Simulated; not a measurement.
# V_O in Li2O (Fm-3m), charge 0, part 2 of 2

One charge state (0) of a vacancy in Li2O (Fm-3m), run in a cell of 81 host atoms with 1 O taken out.

Plane-wave PAW DFT, PBEsol; relaxation and single points of a defect supercell.

So far: Set-up; Relaxation, PBEsol.

## (3) Levels and charges at this geometry

Level of this step: plane-wave PAW DFT, PBEsol; single point of a neutral defect supercell on the structure relaxed with PBEsol; PAW set soft_1.

The relaxed structure is kept and the sampling changed to a 2×2×2 shifted mesh. This run also reports how far each state near the gap is spread.

The sampling is now a 2×2×2 shifted mesh.

q0.point/input.yaml

```yaml
crystal:
  checkpoint: "../q0.relax.run"
  host: checkpoint
basis:
  ecutwfc: 420
  xc_grid: 2
hamiltonian:
  xc: pbesol
  pseudopotentials: { kind: paw, paw: { folder: soft_1 }, xc_functional: pbe }
kpoints:
  mp_grid: { grid: [2, 2, 2], shift: [0.5, 0.5, 0.5] }
scf:
  occupations: { method: fermi_dirac, width: 0.01 }
  max_iter: 100
output:
  forces: true
  eigenvalues: true
  charged_corrections:
    epsilon: 2.94
    static_epsilon: 7.44
    defect_position: [0.666667, 0.333333, 0.666667]
  eigenstates: { localisation: true }
  populations: true
  band_densities: [{ bands: [v1, v1] }, { bands: [c1, c1] }]
  write_density: true
  write_potential: true
  volumetric_format: npy
checkpoint:
  read: "../q0.relax.run"
  write: "../q0.point.run"
  compress: false
  write_wavefunctions: false
  write_every: 100000
```

On the command line:

```bash
$ dft run input.yaml --threads 4 --pin off --max-ram 7536MiB --backend cpu --events-out ev --progress --plain --runs-dir out
```

Numbers of over 12 decimals in the logs are rounded to 6 here.

What it wrote:

```text
[...]
crystal.checkpoint: the structure is that of <dir>, a `relax` run, at its step 4: its result, under pbesol at a charge of 0 e; 80 atoms read, 0 with a starting moment; crystal.structure_sha256 for this input is
[...]
Crystal: 80 atoms, lattice volume = 647.690 Å³
Basis set: ecut = 420 eV, 12627 PW (Γ), exchange–correlation on 144×144×144 points (8 copies of the dense FFT grid, shifted against one another)
Bands: 239, of which v1, the nominal top of the filled ones, is band 159 counted from 1 (158 counted from 0)
Symmetry: 1 space group operations
[...]
k-points: 4 of 8 (time reversal used)
[...]
iter 1 solved again at ethr=1.32e-6 eV; its pass at ethr=3.10e-3 eV (dr2=4.20e-3 eV) is discarded
[...]
SCF iter   6: F=-25621.910031 eV  HF=-25621.910031 eV  |F-HF|=4.31e-9  |Δ(HF+E_count)|=   1.74e-8  Δρ=1.05e-6  dr2=8.93e-9  ethr=3.14e-11  ⟨swp⟩=24.0  Hψ=7841  notcnv=0
SCF 1 converged in 6 iterations: F = -25621.910031 eV  dr2 = 8.93e-9
[...]
SCF converged after 6 iterations
Free energy (F): -25621.910031 eV
[...]
Internal energy: -25621.910031 eV  (E = F + TS)
E sigma→0 (E₀):  -25621.910031 eV
Fermi energy:    6.807761 eV
[...]
--- Forces (eV/Å), atoms counted from 1 ---
  atom   1  Li     0.01203108    -0.00500359     0.00913389
  atom   2  Li    -0.00932539    -0.01970395    -0.00802292
  [... 12 atoms left out ...]
  atom  15  O     -0.00176746    -0.00014254     0.00193722
  [... 15 atoms left out ...]
  atom  31  Li     0.01391377     0.01920313     0.00879837
  [... 2 atoms left out ...]
  atom  34  Li    -0.02173368    -0.01524348     0.01396321
  [... 5 atoms left out ...]
  atom  40  Li    -0.02255645     0.02535181    -0.02724771
  [... 3 atoms left out ...]
  atom  44  Li    -0.01820707     0.01697882     0.02587320
  [... 13 atoms left out ...]
  atom  58  Li     0.01863298    -0.01581222    -0.02413773
  [... 3 atoms left out ...]
  atom  62  Li     0.02219231    -0.02429471     0.02549720
  [... 5 atoms left out ...]
  atom  68  Li     0.02242491     0.01618505    -0.01621852
  atom  69  O      0.00176782     0.00121941     0.00064586
  [... 1 atom left out ...]
  atom  71  Li    -0.01275400    -0.01716519    -0.01177551
  [... 9 atoms left out ...]
  max |Σ_I F_I| component: 1.27e-6 eV/Å
--- Band table (eV) ---
[...]
[... further k-points left out ...]
--- Löwdin populations: 80 sites ---
  site symbol       q [e]
     0     Li      2.2834
     1     Li      2.2843
  [... 12 atoms left out ...]
    14      O      7.2828
  [... 15 atoms left out ...]
    30     Li      2.3907
  [... 2 atoms left out ...]
    33     Li      2.3892
  [... 5 atoms left out ...]
    39     Li      2.3883
  [... 3 atoms left out ...]
    43     Li      2.3889
  [... 13 atoms left out ...]
    57     Li      2.3890
  [... 3 atoms left out ...]
    61     Li      2.3883
  [... 5 atoms left out ...]
    67     Li      2.3891
    68      O      7.2832
  [... 1 atom left out ...]
    70     Li      2.3906
  [... 9 atoms left out ...]
  spilling = 0.014304 (of n_electrons = 318.000000)
--- Band densities, each state counted as filled ---
  window                                       electrons  max residual (eV)  cut levels
  bands: [v1, v1]                               2.000000             2.9e-9           0
  bands: [c1, c1]                               2.000000             1.2e-4           0
```

Elapsed: 64 s, on 4 threads of Arm Neoverse V1, shared host; peak memory 3 GiB; 4 min of CPU time.

Reading the cycles: dr2 is the Hartree energy of the density residual (eV), the measure of convergence; HF is the Harris–Foulkes estimate of the energy, which meets the free energy F at convergence.

Under PBEsol at a 2×2×2 shifted mesh the largest force component on this structure is 0.03 eV/Å.

From eigenstates.tsv, first k-point; energies on the run's zero. The participation number counts the atoms that a state is spread over, of 80; bands count from 0.

```csv
spin,band,energy (eV),occupation,participation,largest share on,share
both,153,2.525,2.00,31.9,O33,0.05
both,154,2.528,2.00,31.9,O21,0.05
both,155,2.530,2.00,30.1,O21,0.06
both,156,2.719,2.00,30.9,O3,0.04
both,157,2.722,2.00,30.9,O30,0.04
both,158,5.534,2.00,12.2,Li34,0.10
both,159,8.270,0.00,61.7,Li31,0.04
both,160,8.402,0.00,74.2,Li40,0.02
both,161,8.402,0.00,74.4,Li58,0.02
both,162,8.404,0.00,74.2,Li31,0.02
both,163,8.674,0.00,46.7,Li40,0.06
```

Under PBEsol at the first k-point of a 2×2×2 shifted mesh, the highest filled state is spread over 12 of 80 atoms, and the lowest empty one, 2.74 eV above it, is spread over 62 of 80 atoms.

Löwdin populations of the atoms near the centre, and their excess over far atoms of the same element, which can also hold differences between inequivalent host sites (the log counts sites from 0):

```csv
atom,distance from the centre (Å),electrons,excess
Li31,2.06,2.391,0.107
Li68,2.06,2.389,0.105
Li58,2.06,2.389,0.105
Li71,2.07,2.391,0.107
Li40,2.07,2.388,0.104
Li44,2.07,2.389,0.105
Li62,2.07,2.388,0.104
Li34,2.07,2.389,0.105
```

Smooth density of the highest filled band in the ac plane at fractional y = 0.333, through the centre, with atoms of O within 0.45 Å of it.

Values in Å⁻³, 13 rows by 16 columns, each cell a mean:
```
0.00 0.00 0.00 0.00 0.00 0.02 0.02 0.00 0.00 0.00 0.02 0.01 0.00 0.00 0.00 0.00
0.00 0.00 0.00 0.00 0.00 0.00 0.00 0.01 0.02 0.02 0.01 0.00 0.00 0.00 0.00 0.00
0.00 0.00 0.00 0.00 0.00 0.00 0.00 0.02 0.05 0.07 0.07 0.04 0.01 0.00 0.00 0.00
0.01 0.00 0.00 0.00 0.01 0.01 0.00 0.02 0.06 0.10 0.11 0.09 0.05 0.01 0.00 0.01
0.02 0.01 0.00 0.00 0.01 0.02 0.02 0.01 0.04 0.09 0.11 0.11 0.09 0.04 0.01 0.02
0.00 0.00 0.00 0.00 0.00 0.00 0.00 0.00 0.01 0.04 0.07 0.09 0.08 0.05 0.01 0.00
0.00 0.00 0.00 0.00 0.00 0.00 0.00 0.00 0.00 0.00 0.02 0.04 0.04 0.03 0.01 0.00
0.00 0.00 0.00 0.00 0.00 0.00 0.00 0.00 0.00 0.00 0.01 0.00 0.00 0.00 0.00 0.01
0.02 0.00 0.00 0.00 0.00 0.00 0.00 0.00 0.00 0.00 0.03 0.02 0.00 0.00 0.00 0.02
0.01 0.01 0.00 0.00 0.00 0.00 0.00 0.00 0.00 0.00 0.01 0.01 0.00 0.00 0.00 0.00
0.00 0.00 0.00 0.00 0.00 0.00 0.00 0.00 0.00 0.00 0.00 0.00 0.00 0.00 0.00 0.00
0.00 0.00 0.00 0.00 0.01 0.00 0.00 0.00 0.00 0.00 0.01 0.00 0.00 0.00 0.00 0.00
0.00 0.00 0.00 0.00 0.01 0.02 0.00 0.00 0.00 0.00 0.02 0.01 0.00 0.00 0.00 0.00
```
Columns run along a (9.7 Å), rows up along c (9.7 Å). Atoms in or near the plane, at fractional coordinates: O at (0.00, 0.00), O at (0.00, 0.33), O at (0.00, 0.67), O at (0.33, 0.00), O at (0.33, 0.33), O at (0.33, 0.67), O at (0.67, 0.00), O at (0.67, 0.33).

Smooth density of the lowest empty band in the ac plane at fractional y = 0.333, through the centre, with atoms of O within 0.45 Å of it.

Ten steps, logarithmic in the rise over the least value, from '0' (0.05 × 1e-2 Å⁻³) to '9' (2.49 × 1e-2 Å⁻³), each cell a mean:
```
762134315884244338972244315
331134421452145533552145430
211344443210145665322345543
433444444444445566654444444
444444333455555566766554333
234543213235665455677653111
533444236743566544567764267
853444347983466654456765279
952344435884356765445666448
541344433342256776544566533
212344543211345677665555553
434444444444445566666544454
344444322345544334566543233
124443111134543123345553023
612443046513443058843543167
852343147850343148983343158
752244326762134335774244215
332245432331134433321244421
322234543211344544332344443
444333444433444444444444444
445432233344444334445444323
135543122224443212344443101
523443235412443145533442146
862343247861343169852343147
```
Columns run along a (9.7 Å), rows up along c (9.7 Å). Atoms in or near the plane, at fractional coordinates: O at (0.00, 0.00), O at (0.00, 0.33), O at (0.00, 0.67), O at (0.33, 0.00), O at (0.33, 0.33), O at (0.33, 0.67), O at (0.67, 0.00), O at (0.67, 0.33).

Electrostatic potential energy in the ac plane at fractional y = 0.333, through the centre, with atoms of O within 0.45 Å of it. With pseudopotentials it is smooth inside the atoms' cores, unlike the true potential.

Ten even steps from '_' (-34 eV) to '@' (8 eV), each cell a mean:
```
__..**@@@@%%@@%%::__..##@@%%%%@@%%::__..**@@@@%%@@%%::
++++%%@@%%##%%@@%%**++%%@@%%##%%@@%%**++%%@@%%##%%@@%%
@@@@@@@@%%####%%@@@@@@@@@@@@%%##%%@@@@@@@@@@%%####%%@@
@@%%%%%%@@%%%%%%%%@@%%%%@@@@@@%%%%@@@@@@%%%%@@%%%%%%%%
@@%%####%%@@@@@@@@@@%%##%%%%@@@@@@@@@@%%####%%@@@@@@@@
@@@@####%%@@@@%%%%@@@@%%##%%@@@@@@@@@@@@%%##%%@@@@%%%%
--##@@%%%%@@%%--..--%%@@%%%%@@@@@@@@@@@@@@%%%%@@@@==..
__::%%@@@@@@@@==____::%%@@@@@@@@@@@@@@@@@@@@@@@@@@==__
__..**@@@@%%@@##::__..##@@@@@@@@@@@@@@@@@@@@@@@@@@%%--
**++##@@%%##%%@@%%++++%%@@%%%%%%@@@@@@@@@@@@@@%%%%@@%%
@@@@@@@@%%####%%@@@@@@@@@@%%####%%@@@@@@@@@@@@%%##%%@@
@@%%%%%%@@%%%%%%%%@@%%%%%%@@%%%%%%@@@@@@@@@@@@%%%%%%%%
@@%%####%%@@@@@@@@@@%%####%%@@@@@@@@@@%%%%%%%%@@@@@@@@
@@@@%%##%%@@@@%%%%@@@@%%##%%@@@@%%%%@@@@%%##%%@@@@%%%%
--##@@%%%%@@@@==..--##@@%%%%@@@@==..--##@@%%%%@@@@==..
__::%%@@@@@@@@==____::%%@@@@@@@@==____::%%@@%%@@@@==__
__..**@@@@%%@@%%--____**@@@@%%@@%%::__..**@@@@%%@@%%::
++==##@@%%##%%@@%%**++%%@@%%##%%@@%%++==%%@@%%##%%@@%%
@@@@@@@@@@####%%@@@@@@@@@@%%##**%%@@@@@@@@@@%%####%%@@
@@%%%%@@@@%%%%%%%%@@%%%%%%@@%%%%%%%%@@%%%%%%@@%%%%%%%%
@@%%####%%@@@@@@@@@@%%####%%@@@@@@@@@@%%####%%@@@@@@@@
@@@@####%%@@@@%%%%@@@@%%##%%@@@@%%%%@@@@%%##%%@@@@%%%%
--%%@@%%%%@@%%--..--%%@@%%%%@@@@--..--##@@%%%%@@%%==..
__::%%@@@@@@@@==____::%%@@@@@@@@==____::%%@@@@@@@@==__
```
Columns run along a (9.7 Å; values clipped at the 3rd and 97th percentile), rows up along c (9.7 Å). Atoms in or near the plane, at fractional coordinates: O at (0.00, 0.00), O at (0.00, 0.33), O at (0.00, 0.67), O at (0.33, 0.00), O at (0.33, 0.33), O at (0.33, 0.67), O at (0.67, 0.00), O at (0.67, 0.33).

From the caveats of place-levels on the PBEsol run of this state at a 2×2×2 shifted mesh, each cut to its opening words:

- charge 0: its alignment with the host at atomic sites is doubtful: the mean over the far sites moves by +0.0775 eV from their farther parts to their nearer, more than [...]

## (4) Outcome

| Property | Result |
| --- | --- |
| charge | 0 |
| total moment | none, the run has no spin polarisation |
| energy gained in the first finished relaxation of this state as set up | 0.81 eV, from the randomly displaced start |
| largest displacement from the ideal sites | 0.09 Å |
| atoms nearest to the centre | Li 2.06, Li 2.06, Li 2.06, Li 2.07, Li 2.07, Li 2.07, Li 2.07, Li 2.07 Å |
| highest filled state at the first k-point | spread over 12 of 80 atoms |
| lowest empty state at the first k-point | 2.74 eV above it, spread over 62 of 80 atoms |

What this shows: At charge 0 the cell relaxes by 0.81 eV from its start (a figure that depends in part on that start) in its first finished relaxation; after the last one (PBEsol) atoms stand up to 0.09 Å from the ideal sites; at the first k-point the highest filled state is spread over 12 of 80 atoms and the lowest empty one lies 2.74 eV above it. place-levels (PBEsol) holds charge 0 at 0 μB, and puts (+1/0) at 2.55 eV and (0/−1) at 5.02 eV (with band filling) above the valence top, with a gap of 4.88 eV. The energy fell by 0.806 eV from the randomly displaced start; against the sites as typed, Li40 ends farthest off, by 0.09 Å, once the mean shift is taken out. Limits: PBEsol makes the gap too small and tends to spread out bound carriers.

[Logs are printed without paths, hosts, clocks, repeated set-up lines and the standing remarks that a program may print on its own settings, such as how far it seeks lower states.]

[Hosts, paths, dates, database ids (printed as entryN), source tags and the programs' standing remarks are cut or masked in the printed files.]

[A defect's name tells the site on which it was built; relaxed atoms can leave that site.]

[For some hosts the program warned that the k-mesh of the response run may be too coarse for force constants and the static dielectric constant; such warnings are not shown here.]
